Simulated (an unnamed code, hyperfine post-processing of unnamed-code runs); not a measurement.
# Li2CrCl4: working out a paramagnetic 7Li shift

A spin-polarised calculation (DFT, PBEsol+U, plane-wave PAW, default files (PAW set soft_2), collinear spin, scalar-relativistic; the unnamed code) with all Cr moments parallel (S = 2 each) puts a spin density ρ↑ − ρ↓ of 0.01319 e/Å³, counted along the moments, at one Li nucleus (4 Cr through links of 89 to 93° (8)). Take g = 2, spin-only moments and Θ = 0 K (a pure Curie law); γ/2π of 7Li is 16.5483 MHz/T.

**Task.** Find the contact field, the hyperfine constant and the contact shift at 340 K and 360 K, supposing that the crystal is a paramagnet with these local moments at both.

1. A spin density ρ_s carries a moment density μB ρ_s, and the contact field is B_c = (2μ₀/3) μB ρ_s. For 1 e/Å³ that is 7.769 T, so B_c = 0.1025 T.

2. With H = A S·I summed over the ions, A = γB_c/(2πS) = 16.5483 × 0.1025 / 2 = 0.848 MHz.

3. In a field B0 the paramagnet reaches only a fraction of saturation, M/M_sat = g μB (S + 1) B0 / [3 k_B (T − Θ)]. At 340 K this is 3.9513e-03 per tesla, or 3.71 % at 9.4 T.

4. The shift is that fraction of B_c over B0, so B0 drops out: δ = 0.1025 × 3.9513e-03 × 10⁶ = 405 ppm at 340 K.

5. At 360 K it scales by (340 − Θ)/(360 − Θ) = 0.944, to 382 ppm.

6. The sign says that the spin at the nucleus is parallel to the Cr moments, as where half-filled orbitals delocalise onto the site. Over this level and the 2 others of the session's ladder with the same moment and an open gap (any hybrids aside), the field runs from 0.102 to 0.107 T. Orbital and pseudocontact parts are not included.

Measured cost: 17 s on 4 threads of Arm Neoverse V2, shared host (unnamed code, SCF and fields at the nuclei, PBEsol+U, spin-polarised, Li2CrCl4, 14 atoms, k-mesh 3×4×4, cutoff 420 eV).

[Hosts, paths, dates, database ids (printed as entryN), source tags and the programs' standing remarks are cut or masked in the printed files.]
